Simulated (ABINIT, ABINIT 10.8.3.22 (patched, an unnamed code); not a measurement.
**Li2HN (R3m): G0W0 on several meshes in ABINIT**

Wanted: mesh dependence and cost of G0W0 for Li2HN (R3m).

Program: ABINIT 10.8.3.22 (patched build). Level of theory: PBEsol and many-body steps on it, plane waves. Results are calculated unless marked as measured.

## 1. Starting point

Symmetry: R3m, No. 160, trigonal system. The conventional cell has a = 3.603 Å, b = 3.603 Å, c = 9.097 Å, α = 90.00°, β = 90.00°, γ = 120.00°. Nearest to Li lie 1 H at 1.76 Å and 3 N at 2.09 Å. Nearest to Li lie 4 N at 2.07 to 2.29 Å and 3 H at 2.08 Å. Nearest to H lie 1 N at 1.03 Å and 4 Li at 1.76 to 2.08 Å. N has 1 H at 1.03 Å and 7 Li at 2.07 to 2.29 Å nearest. Farther neighbours and most contacts between anions are not listed.

The cell and positions are those that the Materials Project relaxed with its own functionals (PBE, PBE+U or r2SCAN), kept fixed.

## 2. Empty states on the mesh, 4×4×4 mesh, 91 bands

This step: ABINIT 10.8.3.22 (patched build); DFT, PBEsol, plane waves, norm-conserving pseudopotentials.

The sums over transitions need many empty states on a uniform mesh; this step solves for them.

Contents of run.abi:

```
acell 3*1.0 Angstrom
rprim 
  1.801550854310 1.040125870694 3.032341226900
  -1.801550854310 1.040125870694 3.032341226900
  0.000000000000 -2.080251741389 3.032341226900
ntypat 3
znucl 3 1 7
natom 4
typat 1 1 2 3
xred 
  0.282210000000 0.282210000000 0.282210000000
  0.747246000000 0.747246000000 0.747246000000
  0.088517000000 0.088517000000 0.088517000000
  0.975026000000 0.975026000000 0.975026000000
pp_dirpath "pseudos"
pseudos "Li.upf, H.upf, N.upf"
ecut 36
ngkpt 4 4 4
nshiftk 1
shiftk 0 0 0
kptopt 1
chksymbreak 0
iscf -2
irdden 1
istwfk *1
nband 91
nbdbuf 8
tolwfr 1e-09
nstep 60
prtvol 0
indata_prefix "in"
outdata_prefix "out"
tmpdata_prefix "tmp"
```

Started as:

```console
> abinit run.abi > log
```

Numbers of over 12 decimals in the logs are rounded to 6 here.

The log of the run:

```text
.Version 10.8.3.22 of ABINIT. v10.8.2 released Aug 2026.

 Symmetries : space group R3 m (#160); Bravais hR (rhombohedral)
[... echo of the input left out ...]
== DATASET  1 ==================================================================
-   mpi_nproc: 1, omp_nthreads: -1 (-1 if OMP is not activated)

--- !DatasetInfo
iteration_state: {dtset: 1, }
dimensions: {natom: 4, nkpt: 13, mband: 91, nsppol: 1, nspinor: 1, nspden: 1, mpw: 2393, }
cutoff_energies: {ecut:  36.0, pawecutdg:  -1.0, }
[...]
3.38784    3.46328    3.47474    3.47474    3.55878    3.55878    3.56822    3.60286
   3.60286    3.61822    3.61822    3.66678    3.68075    3.68075    3.72990    3.72993
   3.73372    3.75151    3.77851
 prteigrs : prtvol=0 or 1, do not print more k-points.

== END DATASET(S) ==============================================================
================================================================================

 -outvars: echo values of variables after computation  --------
            nband          91
             nkpt          13
          spgroup         160
 [... the other variables as echoed above ...]

 Calculation completed.
```

Run time: 52 s. Hardware: 1 MPI rank of Intel Xeon Platinum 8559C (Emerald Rapids), shared host; peak memory 0.1 GiB.

Numbers from this step:

```
gap                                                           : 2.408 eV
k of the valence top                                          : 0, 0, 0
k of the conduction bottom                                    : 0, 0, 0
least direct gap                                              : 2.408 eV
k points computed                                             : 13
lowest point of the top converged band, above the valence top : 89.4855 eV
```

On this mesh the gap is 2.408 eV.

The density comes from a self-consistent run that is not shown.

## 3. Screening, 4×4×4 mesh, 37 bands, screening to 114.3 eV

The RPA dielectric matrix is built and inverted for each q.

This step: RPA screening on PBEsol, plane waves, norm-conserving pseudopotentials.

run.abi: that of step 2 with these lines changed.

```diff
@@ -22,10 +22,11 @@
 chksymbreak 0
-iscf -2
-irdden 1
 istwfk *1
-nband 91
-nbdbuf 8
-tolwfr 1e-09
-nstep 60
-prtvol 0
+occopt 1
+irdwfk 1
+optdriver 3
+nband 37
+ecuteps 4.2
+inclvkb 2
+awtr 1
+symchi 1
 indata_prefix "in"
```

Started as:

```console
> abinit run.abi > log
```

The log of the run:

```text
.Version 10.8.3.22 of ABINIT. v10.8.2 released Aug 2026.

 Symmetries : space group R3 m (#160); Bravais hR (rhombohedral)
[... echo of the input left out ...]
== DATASET  1 ==================================================================
-   mpi_nproc: 1, omp_nthreads: -1 (-1 if OMP is not activated)

--- !DatasetInfo
iteration_state: {dtset: 1, }
dimensions: {natom: 4, nkpt: 13, mband: 37, nsppol: 1, nspinor: 1, nspden: 1, mpw: 2393, }
cutoff_energies: {ecut:  36.0, pawecutdg:  -1.0, }
electrons: {nelect:   1.20000000E+01, charge:   0.00000000E+00, occopt:   1.00000000E+00, tsmear:   1.00000000E-02, }

 SCREENING: Calculation of the susceptibility and dielectric matrices

 Based on a program developped by R.W. Godby, V. Olevano, G. Onida, and L. Reining.
 Incorporated in ABINIT by V. Olevano, G.-M. Rignanese, and M. Torrent.
.Using double precision arithmetic ; gwpc =  8

[... cell and pseudopotentials left out ...]
--------------------------------------------------------------------------------

 ==== K-mesh for the wavefunctions ====
 Number of points in the irreducible wedge :    13
[... list of points left out ...]
 Together with  6 symmetry operations and time-reversal symmetry
 yields    64 points in the full Brillouin Zone.

 ==== Q-mesh for the screening function ====
 Number of points in the irreducible wedge :    13
[... list of points left out ...]
 Together with  6 symmetry operations and time-reversal symmetry
 yields    64 points in the full Brillouin Zone.

 setmesh: FFT mesh size selected  =    25x   25x   25
          total number of points  =        15625

 vcoul_init : cutoff-mode = AUXILIARY_FUNCTION
 q-points for optical limit:   1
     1)      0.000010    0.000020    0.000030

- screening: taking advantage of time-reversal symmetry
- Maximum band index for partially occupied states nbvw = 6
- Remaining bands to be divided among processors   nbcw = 31
- Number of bands treated by each node ~31

 Number of electrons calculated from density =   12.0000; Expected =   12.0000
 average of density, n =  0.052158
 r_s =    1.6603
 omega_plasma =   22.0301 [eV]

 calculating chi0 at frequencies [eV] :
  1    0.000000E+00    0.000000E+00
  2    0.000000E+00    2.203013E+01

--------------------------------------------------------------------------------
  q-point number  1        q = ( 0.000000, 0.000000, 0.000000) [r.l.u.]
--------------------------------------------------------------------------------
[... chi0 elements left out ...]
 For q-point:  0.000010 0.000020 0.000030
  dielectric constant =   3.6342
  dielectric constant without local fields =   4.1518

  Average fulfillment of the sum rule on Im[epsilon] for q-point    1 :     50.84  [%]
[... wings left out ...]
  q-point number  2        q = ( 0.250000, 0.000000, 0.000000) [r.l.u.]
--------------------------------------------------------------------------------
[... chi0 elements left out ...]
  Average fulfillment of the sum rule on Im[epsilon] for q-point    2 :     68.56  [%]

 [... 11 further q-points ...]
```

Elapsed: 16 s, on 1 MPI rank; peak memory 0.2 GiB.

This step gave:

```yaml
eps_infinity_with_local_fields_on_this_mesh_along_the_program_s_q_direction: 3.634
the_same_without_local_fields: 4.152
plasma_frequency: 22.03 eV
plane_waves_in_the_screening_matrix: 101
```

Local fields lower ε∞ by 12 %. On a Γ-centred mesh this coarse the value itself is usually too large, while a short band sum pulls it down.

## 4. 4×4×4

The self-energy is evaluated for the states that the input lists, and the levels follow from it, in one-shot runs by the linearised quasiparticle equation.

This step: G0W0 on PBEsol, plane waves, norm-conserving pseudopotentials.

run.abi: that of step 3 with these lines changed.

```diff
@@ -25,8 +25,15 @@
 irdwfk 1
-optdriver 3
+optdriver 4
 nband 37
+gwcalctyp 0
+ecutsigx 36
+symsigma 1
+nkptgw 1
+kptgw 
+  0.0000000000 0.0000000000 0.0000000000
+bdgw 
+  5 8
 ecuteps 4.2
-inclvkb 2
-awtr 1
-symchi 1
+irdscr 1
+ppmodel 1
 indata_prefix "in"
```

Started as:

```console
> abinit run.abi > log
```

The log of the run:

```text
.Version 10.8.3.22 of ABINIT. v10.8.2 released Aug 2026.

 Symmetries : space group R3 m (#160); Bravais hR (rhombohedral)
[... echo of the input left out ...]
== DATASET  1 ==================================================================
-   mpi_nproc: 1, omp_nthreads: -1 (-1 if OMP is not activated)

--- !DatasetInfo
iteration_state: {dtset: 1, }
dimensions: {natom: 4, nkpt: 13, mband: 37, nsppol: 1, nspinor: 1, nspden: 1, mpw: 2393, }
cutoff_energies: {ecut:  36.0, pawecutdg:  -1.0, }
electrons: {nelect:   1.20000000E+01, charge:   0.00000000E+00, occopt:   1.00000000E+00, tsmear:   1.00000000E-02, }

 SIGMA: Calculation of the GW corrections

 Based on a program developped by R.W. Godby, V. Olevano, G. Onida, and L. Reining.
 Incorporated in ABINIT by V. Olevano, G.-M. Rignanese, and M. Torrent.
.Using double precision arithmetic ; gwpc =  8

[... cell and pseudopotentials left out ...]
--------------------------------------------------------------------------------

 ==== K-mesh for the wavefunctions ====
 Number of points in the irreducible wedge :    13
[... list of points left out ...]
 Together with  6 symmetry operations and time-reversal symmetry
 yields    64 points in the full Brillouin Zone.

 ==== Q-mesh for screening function ====
 Number of points in the irreducible wedge :    13
[... list of points left out ...]
 Together with  6 symmetry operations and time-reversal symmetry
 yields    64 points in the full Brillouin Zone.

 vcoul_init : cutoff-mode = AUXILIARY_FUNCTION
 q-points for optical limit:   1
     1)      0.000010    0.000020    0.000030
 setmesh: FFT mesh size selected  =    40x   40x   40
          total number of points  =        64000

 Number of electrons calculated from density =   12.0000; Expected =   12.0000
 average of density, n =  0.052158
 r_s =    1.6603
 omega_plasma =   22.0301 [eV]

 === KS Band Gaps ===
  >>>> For spin  1
   Minimum direct gap =   2.4084 [eV], located at k-point      :   0.0000  0.0000  0.0000
   Fundamental gap    =   2.4084 [eV], Top of valence bands at :   0.0000  0.0000  0.0000
                                       Bottom of conduction at :   0.0000  0.0000  0.0000
 SIGMA fundamental parameters:
 PLASMON POLE MODEL  1
 number of plane-waves for SigmaX                 2373
 number of plane-waves for SigmaC and W            101
 number of plane-waves for wavefunctions          2373
 number of bands                                    37
 number of independent spin polarizations            1
 number of spinorial components                      1
 number of k-points in IBZ                          13
 number of q-points in IBZ                          13
 number of symmetry operations                       6
 number of k-points in BZ                           64
 number of q-points in BZ                           64
 number of frequencies for dSigma/dE                 9
 frequency step for dSigma/dE [eV]                0.25
 number of omega for Sigma on real axis              0
 max omega for Sigma on real axis  [eV]           0.00
 zcut for avoiding poles [eV]                     0.10

 EPSILON^-1 parameters (SCR file):
 dimension of the eps^-1 matrix on file            101
 dimension of the eps^-1 matrix used               101
 number of plane-waves for wavefunctions          2373
 number of bands                                    37
 number of q-points in IBZ                          13
 number of frequencies                               2
 number of real frequencies                          1
 number of imag frequencies                          1

 matrix elements of self-energy operator (all in [eV])

 Perturbative Calculation

--- !SelfEnergy_ee
iteration_state: {dtset: 1, }
kpoint     : [   0.000,    0.000,    0.000, ]
spin       : 1
KS_gap     :    2.408
QP_gap     :    3.936
Delta_QP_KS:    1.528
data: !SigmaeeData |
     Band     E0 <VxcDFT>   SigX SigC(E0)      Z dSigC/dE  Sig(E)    E-E0       E
        5   1.344 -15.942 -19.982   3.322   0.772  -0.296 -16.495  -0.554   0.791
        6   1.344 -15.942 -19.982   3.322   0.772  -0.296 -16.495  -0.554   0.791
        7   3.753 -10.253  -5.816  -3.247   0.819  -0.221  -9.279   0.974   4.727
        8   8.129  -9.332  -4.079  -3.695   0.824  -0.213  -8.048   1.284   9.412

== END DATASET(S) ==============================================================
================================================================================

 -outvars: echo values of variables after computation  --------
           etotal      0.0000000000E+00
            nband          37
             nkpt          13
          spgroup         160
 [... the other variables as echoed above ...]

 Calculation completed.
```

Wall time 2.7 s (1 MPI rank); peak memory 0.2 GiB.

Numbers from this step:

```
G0W0 gap on the points computed              : 3.936 eV
starting gap on the mesh                     : 2.408 eV
k of the valence top                         : 0, 0, 0
k of the conduction bottom                   : 0, 0, 0
Z at the valence top                         : 0.772
Z at the conduction bottom                   : 0.819
least direct G0W0 gap on the computed points : 3.936 eV
```

The gap on the mesh goes from 2.41 eV to 3.94 eV, a correction of +1.53 eV.

## 5. Empty states on the mesh, 6×6×6 mesh, 41 bands

This step: DFT, PBEsol, plane waves, norm-conserving pseudopotentials.

run.abi: that of step 4 with these lines changed.

```diff
@@ -17,3 +17,3 @@
 ecut 36
-ngkpt 4 4 4
+ngkpt 6 6 6
 nshiftk 1
@@ -22,18 +22,10 @@
 chksymbreak 0
+iscf -2
+irdden 1
 istwfk *1
-occopt 1
-irdwfk 1
-optdriver 4
-nband 37
-gwcalctyp 0
-ecutsigx 36
-symsigma 1
-nkptgw 1
-kptgw 
-  0.0000000000 0.0000000000 0.0000000000
-bdgw 
-  5 8
-ecuteps 4.2
-irdscr 1
-ppmodel 1
+nband 41
+nbdbuf 4
+tolwfr 1e-09
+nstep 60
+prtvol 0
 indata_prefix "in"
```

Started as:

```console
> abinit run.abi > log
```

The log of the run:

```text
.Version 10.8.3.22 of ABINIT. v10.8.2 released Aug 2026.

 Symmetries : space group R3 m (#160); Bravais hR (rhombohedral)
[... echo of the input left out ...]
== DATASET  1 ==================================================================
-   mpi_nproc: 1, omp_nthreads: -1 (-1 if OMP is not activated)

--- !DatasetInfo
iteration_state: {dtset: 1, }
dimensions: {natom: 4, nkpt: 32, mband: 41, nsppol: 1, nspinor: 1, nspden: 1, mpw: 2391, }
cutoff_energies: {ecut:  36.0, pawecutdg:  -1.0, }
[...]
1.42527    1.44335    1.44335    1.48238    1.51737    1.59375    1.59375    1.71461
   1.74807    1.74807    1.75679    1.89976    1.95630    1.95630    1.97453    1.98807
   1.98818
 prteigrs : prtvol=0 or 1, do not print more k-points.

== END DATASET(S) ==============================================================
================================================================================

 -outvars: echo values of variables after computation  --------
            nband          41
             nkpt          32
          spgroup         160
 [... the other variables as echoed above ...]

 Calculation completed.
```

Elapsed: 40 s, on 1 MPI rank; peak memory 0.11 GiB.

This step gave:

| Property | Result |
| --- | --- |
| gap | 2.408 eV |
| k of the valence top | 0, 0, 0 |
| k of the conduction bottom | 0, 0, 0 |
| least direct gap | 2.408 eV |
| k points computed | 32 |
| lowest point of the top converged band, above the valence top | 46.71 eV |

On this mesh the gap is 2.408 eV.

(Part 1 of 2 ends here.)

[Paths, hosts, dates, memory and timing lines, banners, echoed tables and standing remarks are left out of the program output.]

[Logs are printed without paths, hosts, clocks, repeated set-up lines and the standing remarks that a program may print on its own settings, such as how far it seeks lower states.]

[Runs of the session that timed out or met a known fault of the program may be left out.]

[Hosts, paths, dates, database ids (printed as entryN), source tags and the programs' standing remarks are cut or masked in the printed files.]

[G0W0 gaps are taken among the corrected bands and points alone; a level outside them can change the order at an edge.]

[Where the unnamed code stands beside ABINIT at settings called matched, ABINIT's density can come from a denser mesh and the files from another edition; pairs whose starting gaps differed by over 0.03 eV were left out, so agreement reads better than it is.]
